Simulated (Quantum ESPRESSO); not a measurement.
**Mn3SnN: parallel and opposed starts**

Does Mn3SnN prefer parallel or opposed moments, or none?

Method: PBE; plane waves with GBRV 1.5 PBE potentials, no spin-orbit coupling, in Quantum ESPRESSO 7.5.

### Step 1. The starting structure

It takes space group Pm-3m (No. 221, cubic). The conventional cell has a = 4.060 Å, b = 4.060 Å, c = 4.060 Å, α = 90.00°, β = 90.00°, γ = 90.00°. Mn has 2 N at 2.03 Å nearest. Sn has 12 Mn at 2.87 Å nearest. Nearest to N lie 6 Mn at 2.03 Å. Farther neighbours and most contacts between anions are not listed.

Structure file:

```cif
data_structure
_symmetry_space_group_name_H-M 'Pm-3m'
_symmetry_Int_Tables_number 221
_cell_length_a 4.0600
_cell_length_b 4.0600
_cell_length_c 4.0600
_cell_angle_alpha 90.000
_cell_angle_beta 90.000
_cell_angle_gamma 90.000
_cell_volume 66.92
loop_
_atom_site_label
_atom_site_type_symbol
_atom_site_symmetry_multiplicity
_atom_site_Wyckoff_symbol
_atom_site_fract_x
_atom_site_fract_y
_atom_site_fract_z
_atom_site_occupancy
Mn1 Mn 3 c 0.00000 0.50000 0.50000 1
Sn1 Sn 1 a 0.00000 0.00000 0.00000 1
N1 N 1 b 0.50000 0.50000 0.50000 1
```

The cell comes from the Crystallography Open Database.

### Step 2. Run 1 (ferro +++)

The signs are those of the starting moments on the seeded atoms, the atoms that are given a moment.

ASE passes magmoms on as starting_magnetization. pw.x reads values of 1 or more as Bohr magnetons; where all are smaller, it reads them as fractions of the valence charge.

The input, pw.py:

```python
from ase import Atoms
from ase.calculators.espresso import Espresso, EspressoProfile

atoms = Atoms(['Mn', 'Mn', 'Mn', 'Sn', 'N'],
    cell=[[4.06, 0.0, 0.0],
         [0.0, 4.06, 0.0],
         [0.0, 0.0, 4.06]],
    scaled_positions=[[0.0, 0.5, 0.5],
         [0.5, 0.0, 0.5],
         [0.5, 0.5, 0.0],
         [0.0, 0.0, 0.0],
         [0.5, 0.5, 0.5]],
    pbc=True,
    magmoms=[3.5, 3.5, 3.5, 0.0, 0.0])
input_data = {
    'control': {'calculation': 'scf', 'prefix': 'pwscf', 'outdir': './tmp', 'disk_io': 'nowf', 'tprnfor': True, 'tstress': True},
    'system': {'ecutwfc': 40.0, 'ecutrho': 280.0, 'nbnd': 47, 'occupations': 'smearing', 'smearing': 'fd', 'degauss': 0.00734986, 'nspin': 2},
    'electrons': {'conv_thr': 1e-08, 'electron_maxstep': 150, 'mixing_beta': 0.3},
}
atoms.calc = Espresso(
    profile=EspressoProfile(command='mpirun -n 2 pw.x -nk 2', pseudo_dir='pseudo'),
    pseudopotentials={'N': 'n_pbe_v1.2.uspp.F.UPF', 'Sn': 'sn_pbe_v1.4.uspp.F.UPF', 'Mn': 'mn_pbe_v1.5.uspp.F.UPF'},
    input_data=input_data,
    kpts=(8, 8, 8),
    koffset=(0, 0, 0))
atoms.get_potential_energy()
energy = atoms.calc.results['free_energy']
print(f'free energy: {energy:.6f} eV')
print('site moments (muB):', atoms.get_magnetic_moments().round(3))
```

The input, espresso.pwi:

```
&CONTROL
   calculation      = 'scf'
   tstress          = .true.
   tprnfor          = .true.
   outdir           = './tmp'
   prefix           = 'pwscf'
   disk_io          = 'nowf'
   pseudo_dir       = 'pseudo'
/
&SYSTEM
   nbnd             = 47
   ecutwfc          = 40.0
   ecutrho          = 280.0
   occupations      = 'smearing'
   degauss          = 0.00734986
   smearing         = 'fd'
   nspin            = 2
   starting_magnetization(1) = 3.5
   starting_magnetization(2) = 0.0
   starting_magnetization(3) = 0.0
   ntyp             = 3
   nat              = 5
   ibrav            = 0
/
&ELECTRONS
   electron_maxstep = 150
   conv_thr         = 1e-08
   mixing_beta      = 0.3
/
&IONS
/
&CELL
/
&FCP
/
&RISM
/
ATOMIC_SPECIES
Mn  54.938044 mn_pbe_v1.5.uspp.F.UPF
Sn  118.71 sn_pbe_v1.4.uspp.F.UPF
N  14.007 n_pbe_v1.2.uspp.F.UPF

K_POINTS automatic
8 8 8  0 0 0

CELL_PARAMETERS angstrom
4.06000000000000 0.00000000000000 0.00000000000000
0.00000000000000 4.06000000000000 0.00000000000000
0.00000000000000 0.00000000000000 4.06000000000000

ATOMIC_POSITIONS angstrom
Mn  0.0000000000 2.0300000000 2.0300000000  
Mn  2.0300000000 0.0000000000 2.0300000000  
Mn  2.0300000000 2.0300000000 0.0000000000  
Sn  0.0000000000 0.0000000000 0.0000000000  
N  2.0300000000 2.0300000000 2.0300000000
```

Launch:

```bash
OMP_NUM_THREADS=1 python3 pw.py > pw.log
```

What it wrote:

```text
free energy: -11061.850062 eV
site moments (muB): [ 2.509  2.509  2.509 -0.114 -0.065]

--- espresso.pwo ---
Program PWSCF v.7.5 starts

Warning: card &CELL ignored
Warning: card &FCP ignored
Warning: card &RISM ignored

     Message from routine setup:
     using ibrav=0 with symmetry is DISCOURAGED, use correct ibrav instead

     K-points division:     npool     =       2
     Subspace diagonalization in iterative solution of the eigenvalue problem:

     G-vector sticks info
     --------------------
     sticks:   dense  smooth     PW     G-vecs:    dense   smooth      PW
     Sum        1313     749    233                35729    15515    2601

     Using Slab Decomposition

     bravais-lattice index     =            0
     lattice parameter (alat)  =       7.6723  a.u.
     unit-cell volume          =     451.6216 (a.u.)^3
     number of atoms/cell      =            5
     number of atomic types    =            3
     number of electrons       =        64.00
     number of Kohn-Sham states=           47
     kinetic-energy cutoff     =      40.0000  Ry
     charge density cutoff     =     280.0000  Ry
     scf convergence threshold =      1.0E-08
     mixing beta               =       0.3000
     number of iterations used =            8  plain     mixing
     Exchange-correlation= SLA  PW   PBE  PBE
                           (   1   4   3   4   0   0   0)

     celldm(1)=   7.672288  celldm(2)=   0.000000  celldm(3)=   0.000000
     celldm(4)=   0.000000  celldm(5)=   0.000000  celldm(6)=   0.000000

     crystal axes: (cart. coord. in units of alat)
               a(1) = (   1.000000   0.000000   0.000000 )
               a(2) = (   0.000000   1.000000   0.000000 )
               a(3) = (   0.000000   0.000000   1.000000 )

     reciprocal axes: (cart. coord. in units 2 pi/alat)
               b(1) = (  1.000000  0.000000  0.000000 )
               b(2) = (  0.000000  1.000000  0.000000 )
               b(3) = (  0.000000  0.000000  1.000000 )

     PseudoPot. # 1 for Mn read from file:
     mn_pbe_v1.5.uspp.F.UPF
     Pseudo is Ultrasoft + core correction, Zval = 15.0
     Generated by new atomic code, or converted to UPF format
     Using radial grid of  859 points,  6 beta functions with:
                l(1) =   0
                l(2) =   0
                l(3) =   1
                l(4) =   1
                l(5) =   2
                l(6) =   2
     Q(r) pseudized with  8 coefficients,  rinner =    0.950   0.950   0.950
                                                       0.950   0.950

     PseudoPot. # 2 for Sn read from file:
     sn_pbe_v1.4.uspp.F.UPF
     Pseudo is Ultrasoft + core correction, Zval = 14.0
     Generated by new atomic code, or converted to UPF format
     Using radial grid of  891 points,  6 beta functions with:
                l(1) =   0
                l(2) =   0
                l(3) =   1
                l(4) =   1
                l(5) =   2
                l(6) =   2
     Q(r) pseudized with  8 coefficients,  rinner =    1.350   1.350   1.350
                                                       1.350   1.350

     PseudoPot. # 3 for N  read from file:
     n_pbe_v1.2.uspp.F.UPF
     Pseudo is Ultrasoft + core correction, Zval =  5.0
     Generated by new atomic code, or converted to UPF format
     Using radial grid of  729 points,  4 beta functions with:
                l(1) =   0
                l(2) =   0
                l(3) =   1
                l(4) =   1
     Q(r) pseudized with  8 coefficients,  rinner =    0.900   0.900   0.900

     atomic species   valence    mass     pseudopotential
     Mn               15.00    54.93804     Mn( 1.00)
     Sn               14.00   118.71000     Sn( 1.00)
     N                 5.00    14.00700     N ( 1.00)

     Starting magnetic structure
     atomic species   magnetization
     Mn              0.233
     Sn              0.000
     N               0.000

     48 Sym. Ops., with inversion, found

   Cartesian axes

     site n.     atom                  positions (alat units)
         1        Mn     tau(   1) = (   0.0000000   0.5000000   0.5000000  )
         2        Mn     tau(   2) = (   0.5000000   0.0000000   0.5000000  )
         3        Mn     tau(   3) = (   0.5000000   0.5000000   0.0000000  )
         4        Sn     tau(   4) = (   0.0000000   0.0000000   0.0000000  )
         5        N      tau(   5) = (   0.5000000   0.5000000   0.5000000  )

     number of k points=    35  Fermi-Dirac smearing, width (Ry)=  0.0073
                       cart. coord. in units 2pi/alat
        k(    1) = (   0.0000000   0.0000000   0.0000000), wk =   0.0019531
        k(    2) = (   0.0000000   0.0000000   0.1250000), wk =   0.0117188
        k(    3) = (   0.0000000   0.0000000   0.2500000), wk =   0.0117188
        k(    4) = (   0.0000000   0.0000000   0.3750000), wk =   0.0117188
        k(    5) = (   0.0000000   0.0000000  -0.5000000), wk =   0.0058594
        [... 30 further k-points ...]

     Dense  grid:    35729 G-vectors     FFT dimensions: (  45,  45,  45)

     Smooth grid:    15515 G-vectors     FFT dimensions: (  32,  32,  32)

     Check: negative core charge=   -0.000048
     Generating pointlists ...
     new r_m :   0.2063 (alat units)  1.5824 (a.u.) for type    1
     new r_m :   0.2917 (alat units)  2.2379 (a.u.) for type    2
     new r_m :   0.2063 (alat units)  1.5824 (a.u.) for type    3

     Initial potential from superposition of free atoms

     starting charge      61.4997, renormalised to      64.0000
     Starting wfcs are   52 randomized atomic wfcs

     Self-consistent Calculation

     iteration #  1     ecut=    40.00 Ry     beta= 0.30
     Davidson diagonalization with overlap
     ethr =  1.00E-02,  avg # of iterations =  3.0

     total energy              =    -811.00161611 Ry
     estimated scf accuracy    <       8.14522974 Ry

     total magnetization       =     5.13 Bohr mag/cell
     absolute magnetization    =     5.51 Bohr mag/cell

     iteration #  2     ecut=    40.00 Ry     beta= 0.30
     Davidson diagonalization with overlap
     ethr =  1.00E-02,  avg # of iterations =  2.5

     total energy              =    -812.66877065 Ry
     estimated scf accuracy    <       2.54755868 Ry

     total magnetization       =     7.47 Bohr mag/cell
     absolute magnetization    =     8.11 Bohr mag/cell

     iteration #  3     ecut=    40.00 Ry     beta= 0.30
     Davidson diagonalization with overlap
     ethr =  3.98E-03,  avg # of iterations =  1.4

     total energy              =    -813.00783352 Ry
     estimated scf accuracy    <       0.08111209 Ry

     total magnetization       =     8.09 Bohr mag/cell
     absolute magnetization    =     8.57 Bohr mag/cell

     [... further iterations left out ...]

     iteration # 11     ecut=    40.00 Ry     beta= 0.30
     Davidson diagonalization with overlap
     ethr =  6.74E-09,  avg # of iterations =  2.1

     total energy              =    -813.03105361 Ry
     estimated scf accuracy    <       0.00000349 Ry

     total magnetization       =     8.30 Bohr mag/cell
     absolute magnetization    =     8.89 Bohr mag/cell

     iteration # 12     ecut=    40.00 Ry     beta= 0.30
     Davidson diagonalization with overlap
     ethr =  5.45E-09,  avg # of iterations =  1.5

     total energy              =    -813.03105451 Ry
     estimated scf accuracy    <       0.00000038 Ry

     total magnetization       =     8.31 Bohr mag/cell
     absolute magnetization    =     8.89 Bohr mag/cell

     iteration # 13     ecut=    40.00 Ry     beta= 0.30
     Davidson diagonalization with overlap
     ethr =  5.99E-10,  avg # of iterations =  2.3

     total energy              =    -813.03105462 Ry
     estimated scf accuracy    <       0.00000002 Ry

     total magnetization       =     8.31 Bohr mag/cell
     absolute magnetization    =     8.90 Bohr mag/cell

     iteration # 14     ecut=    40.00 Ry     beta= 0.30
     Davidson diagonalization with overlap
     ethr =  2.52E-11,  avg # of iterations =  3.1

     Magnetic moment per site  (integrated on atomic sphere of radius R)
     atom   1 (R=0.206)  charge= 12.2456  magn=  2.5089
     atom   2 (R=0.206)  charge= 12.2456  magn=  2.5089
     atom   3 (R=0.206)  charge= 12.2456  magn=  2.5089
     atom   4 (R=0.292)  charge= 11.9092  magn= -0.1144
     atom   5 (R=0.206)  charge=  4.4104  magn= -0.0652

     End of self-consistent calculation

     [... lines left out ...]
     the Fermi energy is    15.7889 ev

!    total energy              =    -813.03105467 Ry
     estimated scf accuracy    <          3.2E-09 Ry
     smearing contrib. (-TS)   =      -0.01539276 Ry
     internal energy E=F+TS    =    -813.01566190 Ry

     The total energy is F=E-TS. E is the sum of the following terms:
     one-electron contribution =    -346.67390557 Ry
     hartree contribution      =     211.85541746 Ry
     xc contribution           =    -128.42111277 Ry
     ewald contribution        =    -549.77606103 Ry

     total magnetization       =     8.31 Bohr mag/cell
     absolute magnetization    =     8.90 Bohr mag/cell

     convergence has been achieved in  14 iterations

     Forces acting on atoms (cartesian axes, Ry/au):

     atom    1 type  1   force =     0.00000000    0.00000000    0.00000000
     atom    2 type  1   force =     0.00000000    0.00000000    0.00000000
     atom    3 type  1   force =     0.00000000    0.00000000    0.00000000
     atom    4 type  2   force =     0.00000000    0.00000000    0.00000000
     atom    5 type  3   force =     0.00000000    0.00000000    0.00000000

     Total force =     0.000000     Total SCF correction =     0.000000

     Computing stress (Cartesian axis) and pressure

          total   stress  (Ry/bohr**3)                   (kbar)     P=      -56.30
  -0.00038273   0.00000000   0.00000000          -56.30        0.00        0.00
   0.00000000  -0.00038273   0.00000000            0.00      -56.30        0.00
   0.00000000   0.00000000  -0.00038273            0.00        0.00      -56.30

=------------------------------------------------------------------------------=
   JOB DONE.
=------------------------------------------------------------------------------=
```

It took 52 s on 2 MPI ranks of Intel Xeon Platinum 8488C (Sapphire Rapids), shared host; peak memory 0.46 GiB; 1.7 min of CPU time.

Spin moment in the atom's sphere by atom:

```
atom  spin moment in the atom's sphere (μB)
 Mn1                                   2.51
 Mn2                                   2.51
 Mn3                                   2.51
 Sn4                                  -0.11
  N5                                  -0.07
```

This step gave:

| Quantity | Value |
| --- | --- |
| smearing term TS | 0.2094 eV |
| pressure | -5.630 GPa |
| magnetization | 8.312 μB |
| absolute magnetization | 8.896 μB |
| final state | ferromagnetic |

(Part 1 of 2 ends here.)

[Logs and program files are shortened in this print: banners, set-up blocks, solver, clock and traceback lines can be left out without a mark of their own.]

[Logs are printed without paths, hosts, clocks, repeated set-up lines and the standing remarks that a program may print on its own settings, such as how far it seeks lower states.]

[Hosts, paths, dates, database ids (printed as entryN), source tags and the programs' standing remarks are cut or masked in the printed files.]

[Where a cell is said to come from a database of computed structures, the database is the Materials Project.]
